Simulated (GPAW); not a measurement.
# Cost against accuracy in the optics of TiO2 (Rutile)

Aim: to see which settings the spectrum of TiO2 (Rutile) depends on, and what each costs.

Program: GPAW 26.7.0. Level of theory: DFT, PBE, plane-wave PAW (GPAW data sets), scalar-relativistic, RPA, optical limit. Results are calculated unless marked as measured.

This is a report of a sequence of runs, with most program output left out.

**1. The starting structure**

The structure is tetragonal, space group P4_2/mnm (No. 136). The conventional cell has a = 4.592 Å, b = 4.592 Å, c = 2.957 Å, α = 90.00°, β = 90.00°, γ = 90.00°. Nearest to Ti lie 6 O at 1.95 to 1.98 Å. Nearest to O lie 3 Ti at 1.95 to 1.98 Å. Farther neighbours and most contacts between anions are not listed.

Structure file:

```xyz
6
Lattice="4.5922 0.0000 0.0000 0.0000 4.5922 0.0000 0.0000 0.0000 2.9574" Properties=species:S:1:pos:R:3 pbc="T T T"
Ti    2.2961    2.2961    1.4787
Ti    0.0000    0.0000    0.0000
O     3.6965    0.8957    1.4787
O     3.1918    3.1918    0.0000
O     0.8957    3.6965    1.4787
O     1.4004    1.4004    0.0000
```

**2. Bands for the response**

The response needs many more empty bands than the density does.

This step: DFT, PBE, plane-wave PAW (GPAW data sets), scalar-relativistic, bands at fixed density (GPAW 26.7.0).

Input file nscf.py:

```python
from ase.dft.bandgap import bandgap
from gpaw import GPAW, FermiDirac

calc = GPAW('gs.gpw').fixed_density(kpts={'size': (7, 7, 11), 'gamma': True}, nbands=65, convergence={'bands': 59},
                                    occupations=FermiDirac(0.001), txt='nscf.txt')
print('gap (eV)', bandgap(calc, output=None)[0])
print('direct gap (eV)', bandgap(calc, direct=True, output=None)[0])
print('top band over the Fermi level (eV)', min(calc.get_eigenvalues(kpt=k)[58] for k in range(len(calc.get_ibz_k_points()))) - calc.get_fermi_level())
calc.write('full.gpw', mode='all')
```

Command:

```console
$ OMP_NUM_THREADS=1 python nscf.py
```

Run time: 2.8 min. Hardware: 1 thread of Arm Neoverse V2, shared host; peak memory 0.4 GiB.

Read-outs, printed or worked out from the files:

* gap on the k-mesh: 1.906 eV
* direct gap on the mesh: 1.906 eV

**3. Dielectric function, RPA**

Transitions between filled and empty bands, summed over the zone, give the optical response, so mesh, band count and broadening shape it.

The induced potential is part of this response.

This step: DFT, PBE, plane-wave PAW (GPAW data sets), scalar-relativistic, RPA, optical limit (GPAW 26.7.0).

Input file df.py:

```python
from gpaw.response.df import DielectricFunction

df = DielectricFunction('full.gpw', frequencies={'type': 'nonlinear', 'domega0': 0.03, 'omega2': 8},
                        ecut=70,
                        eta=0.12,
                        nbands=59,
                        txt='df.txt')
for direction in ['x', 'z']:
    df.get_dielectric_function(xc='RPA', direction=direction, filename=f'df_{direction}.csv')
```

Command:

```console
$ OMP_NUM_THREADS=1 python df.py
```

Run time: 29 s. Hardware: 1 thread; peak memory 0.38 GiB.

Read-outs, printed or worked out from the files:

```
electronic dielectric constant ε∞, mean over x, y and z (by symmetry where fewer were run) : 6.909
main peak of Im epsilon, first axis                                                        : 4.481 eV
```

Values under the direct gap are tails of Lorentzian lines. Table of Im ε by photon energy; read off at these points:

```
photon energy (eV)   E ∥ x   E ∥ z
              0.00       0       0
              0.50  0.0335  0.0424
              1.00  0.0761  0.0966
              1.50   0.146   0.186
              2.00   0.322   0.403
              2.50    1.20    1.86
              3.00    7.23    8.13
              3.50    7.53    10.0
              3.72    7.57    10.4
              3.81    7.74    10.4
              4.00    6.97    9.79
              4.50    7.92    7.29
              5.00    5.28    4.87
              5.50    3.71    3.58
              6.00    3.28    4.81
              6.50    3.68    4.94
              7.00    5.00    6.50
              7.44    5.84    12.0
              7.50    6.13    11.9
              8.00    4.94    7.00
              8.50    3.58    5.41
              9.00    1.92    3.65
              9.50    1.81    2.78
             10.00    1.77    1.59
             10.50    1.38    1.08
             11.00    1.30   0.854
             11.50    1.19   0.607
             12.00    1.07   0.467
             12.50    1.03   0.697
             13.00    1.55   0.906
             13.25    1.88   0.660
             13.50    1.34   0.694
```

The most distinct maxima of the Im ε (E ∥ x) lie at 2.98, 3.81, 4.47 and 7.55 eV, the highest at 4.47 eV. 

**4. Scissors of 2 eV**

The gap is opened by hand; the transitions move up and the static response falls.

Edit df.py of step 3 so:

```diff
@@ -6,2 +6,3 @@
                         nbands=59,
+                        eshift=2,
                         txt='df.txt')
```

Command:

```console
$ OMP_NUM_THREADS=1 python df.py
```

The job ended after 29 s (1 thread; peak memory 0.38 GiB).

Read-outs, printed or worked out from the files:

* electronic dielectric constant ε∞, mean over x, y and z (by symmetry where fewer were run): 5.298
* main peak of Im epsilon, first axis: 6.483 eV

The runs together, line E ∥ x. Table of Im ε, E ∥ x by photon energy; read off at these points:

```
photon energy (eV)  base run  scissors of 2 eV
             0.000         0                 0
             0.250    0.0163           0.00469
             0.500    0.0335           0.00948
             0.750    0.0529            0.0145
             1.000    0.0761            0.0198
             1.250     0.106            0.0256
             1.500     0.146            0.0320
             1.750     0.208            0.0392
             2.000     0.322            0.0476
             2.250     0.554            0.0576
             2.500      1.20            0.0697
             2.750      3.24            0.0849
             3.000      7.23             0.105
             3.250      6.78             0.131
             3.500      7.53             0.169
             3.750      7.63             0.229
             3.807      7.74             0.247
             4.000      6.97             0.342
             4.250      6.80             0.573
             4.500      7.92              1.23
             4.750      6.38              3.26
             5.000      5.28              7.21
             5.250      4.21              6.81
             5.500      3.71              7.57
             5.750      3.22              7.68
             6.000      3.28              7.02
             6.250      3.40              6.86
             6.500      3.68              7.97
             6.750      4.44              6.41
             7.000      5.00              5.31
             7.250      5.01              4.25
             7.500      6.13              3.73
             7.554      6.27              3.68
             7.750      5.51              3.24
             8.000      4.94              3.30
             8.250      4.43              3.41
             8.500      3.58              3.71
             8.750      2.74              4.45
             9.000      1.92              5.00
             9.250      1.89              5.00
             9.500      1.81              6.12
             9.549      1.80              6.25
             9.750      1.73              5.51
            10.000      1.77              4.94
            10.250      1.51              4.44
            10.500      1.38              3.60
            10.750      1.19              2.75
            11.000      1.30              1.93
            11.250      1.13              1.90
            11.500      1.19              1.82
            11.750      1.28              1.75
            12.000      1.07              1.79
            12.250      1.17              1.52
            12.500      1.03              1.39
            12.750      1.33              1.21
            13.000      1.55              1.33
            13.250      1.88              1.15
            13.500      1.34              1.21
            13.750      1.07              1.31
```

ε∞ goes from 6.91 to 5.30 and the main peak goes from 4.48 to 6.48 eV, at about the same cost with the bands' step included (this step alone took 29 s, against 29 s).

The most distinct maxima of the Im ε, E ∥ x (base run) lie at 2.98, 3.81, 4.47 and 7.55 eV, the highest at 4.47 eV. 

**5. Scissors of 3 eV**

A scissors shift moves all empty bands up rigidly, as a cheap stand-in for the quasiparticle correction.

Edit df.py of step 4 so:

```diff
@@ -6,3 +6,3 @@
                         nbands=59,
-                        eshift=2,
+                        eshift=3,
                         txt='df.txt')
```

Command:

```console
$ OMP_NUM_THREADS=1 python df.py
```

It took 29 s on 1 thread; peak memory 0.38 GiB.

This step gave:

```
electronic dielectric constant ε∞, mean over x, y and z (by symmetry where fewer were run) : 4.813
main peak of Im epsilon, first axis                                                        : 7.483 eV
```

The runs together, line E ∥ x. Im ε, E ∥ x against photon energy; read off at these points:

```
photon energy (eV)  base run  scissors of 3 eV
              0.00         0                 0
              0.50    0.0335           0.00605
              1.00    0.0761            0.0125
              1.50     0.146            0.0197
              2.00     0.322            0.0282
              2.50      1.20            0.0391
              3.00      7.23            0.0537
              3.50      7.53            0.0749
              3.81      7.74            0.0939
              4.00      6.97             0.109
              4.50      7.92             0.173
              5.00      5.28             0.346
              5.50      3.71              1.23
              6.00      3.28              7.19
              6.50      3.68              7.58
              7.00      5.00              7.03
              7.50      6.13              7.98
              8.00      4.94              5.32
              8.50      3.58              3.73
              9.00      1.92              3.30
              9.50      1.81              3.71
             10.00      1.77              5.00
             10.50      1.38              6.11
             10.59      1.31              6.26
             11.00      1.30              4.94
             11.50      1.19              3.59
             12.00      1.07              1.94
             12.50      1.03              1.82
             13.00      1.55              1.81
             13.25      1.88              1.52
             13.50      1.34              1.39
```

ε∞ goes from 6.91 to 4.81 and the main peak goes from 4.48 to 7.48 eV, at about the same cost with the bands' step included (this step alone took 29 s, against 29 s).

**6. ALDA kernel**

ALDA on top of RPA lets exchange and correlation respond too.

This step: DFT, PBE, plane-wave PAW (GPAW data sets), scalar-relativistic, linear-response TDDFT with the ALDA kernel, optical limit (GPAW 26.7.0).

Input file df.py:

```python
from gpaw.response.df import DielectricFunction

df = DielectricFunction('full.gpw', frequencies={'type': 'nonlinear', 'domega0': 0.03, 'omega2': 8},
                        ecut=70,
                        eta=0.12,
                        nbands=59,
                        txt='df.txt')
for direction in ['x', 'z']:
    df.get_dielectric_function(xc='ALDA', direction=direction, filename=f'df_{direction}.csv')
```

Command:

```console
$ OMP_NUM_THREADS=1 python df.py
```

Wall time 37 s (1 thread); peak memory 0.82 GiB.

Numbers from this step:

- electronic dielectric constant ε∞, mean over x, y and z (by symmetry where fewer were run): 6.985
- main peak of Im epsilon, first axis: 4.478 eV

The runs together, line E ∥ x. Table of Im ε, E ∥ x by photon energy; read off at these points:

```
photon energy (eV)  base run  ALDA kernel
              0.00         0            0
              0.50    0.0335       0.0340
              1.00    0.0761       0.0773
              1.50     0.146        0.149
              2.00     0.322        0.329
              2.50      1.20         1.23
              3.00      7.23         7.40
              3.50      7.53         7.68
              3.81      7.74         7.84
              4.00      6.97         7.03
              4.50      7.92         7.96
              5.00      5.28         5.27
              5.50      3.71         3.70
              6.00      3.28         3.26
              6.50      3.68         3.67
              7.00      5.00         5.03
              7.50      6.13         6.17
              8.00      4.94         4.95
              8.50      3.58         3.60
              9.00      1.92         1.95
              9.50      1.81         1.83
             10.00      1.77         1.74
             10.50      1.38         1.37
             11.00      1.30         1.31
             11.50      1.19         1.20
             12.00      1.07         1.08
             12.50      1.03         1.08
             13.00      1.55         1.62
             13.25      1.88         1.91
             13.50      1.34         1.28
```

ε∞ goes from 6.91 to 6.99 and the main peak stays at 4.48 eV, at about the same cost with the bands' step included (this step alone took 37 s, against 29 s).

**7. ALDA kernel with scissors of 0.5 eV**

Edit df.py of step 6 so:

```diff
@@ -6,2 +6,3 @@
                         nbands=59,
+                        eshift=0.5,
                         txt='df.txt')
```

Command:

```console
$ OMP_NUM_THREADS=1 python df.py
```

The job ended after 36 s (1 thread; peak memory 0.82 GiB).

Read-outs, printed or worked out from the files:

| Item | Value |
| --- | --- |
| electronic dielectric constant ε∞, mean over x, y and z (by symmetry where fewer were run) | 6.449 |
| main peak of Im epsilon, first axis | 4.979 eV |

The runs together, line E ∥ x. Table of Im ε, E ∥ x by photon energy; read off at these points:

```
photon energy (eV)  base run  ALDA kernel with scissors of 0.5 eV
              0.00         0                                    0
              0.50    0.0335                               0.0232
              1.00    0.0761                               0.0507
              1.50     0.146                               0.0898
              2.00     0.322                                0.158
              2.50      1.20                                0.336
              3.00      7.23                                 1.24
              3.50      7.53                                 7.42
              3.81      7.74                                 7.36
              4.00      6.97                                 7.69
              4.50      7.92                                 7.05
              5.00      5.28                                 7.96
              5.50      3.71                                 5.27
              6.00      3.28                                 3.70
              6.50      3.68                                 3.26
              7.00      5.00                                 3.69
              7.50      6.13                                 5.03
              8.00      4.94                                 6.16
              8.09      4.82                                 6.28
              8.50      3.58                                 4.96
              9.00      1.92                                 3.60
              9.50      1.81                                 1.95
             10.00      1.77                                 1.83
             10.50      1.38                                 1.75
             11.00      1.30                                 1.37
             11.50      1.19                                 1.32
             12.00      1.07                                 1.22
             12.50      1.03                                 1.09
             13.00      1.55                                 1.08
             13.25      1.88                                 1.40
             13.50      1.34                                 1.62
```

ε∞ goes from 6.91 to 6.45 and the main peak goes from 4.48 to 4.98 eV, at about the same cost with the bands' step included (this step alone took 36 s, against 29 s). Kernel and scissors change together here, so their effects are mixed.

**8. ALDA kernel with scissors of 1 eV**

Edit df.py of step 7 so:

```diff
@@ -6,3 +6,3 @@
                         nbands=59,
-                        eshift=0.5,
+                        eshift=1,
                         txt='df.txt')
```

Command:

```console
$ OMP_NUM_THREADS=1 python df.py
```

Wall time 36 s (1 thread); peak memory 0.82 GiB.

This step gave:

| Quantity | Value |
| --- | --- |
| electronic dielectric constant ε∞, mean over x, y and z (by symmetry where fewer were run) | 6.015 |
| main peak of Im epsilon, first axis | 5.478 eV |

(Part 1 of 2 ends here.)

[Machine, clock and banner lines and Python warnings are left out of the logs.]

[Logs are printed without paths, hosts, clocks, repeated set-up lines and the standing remarks that a program may print on its own settings, such as how far it seeks lower states.]

[Hosts, paths, dates, database ids (printed as entryN), source tags and the programs' standing remarks are cut or masked in the printed files.]
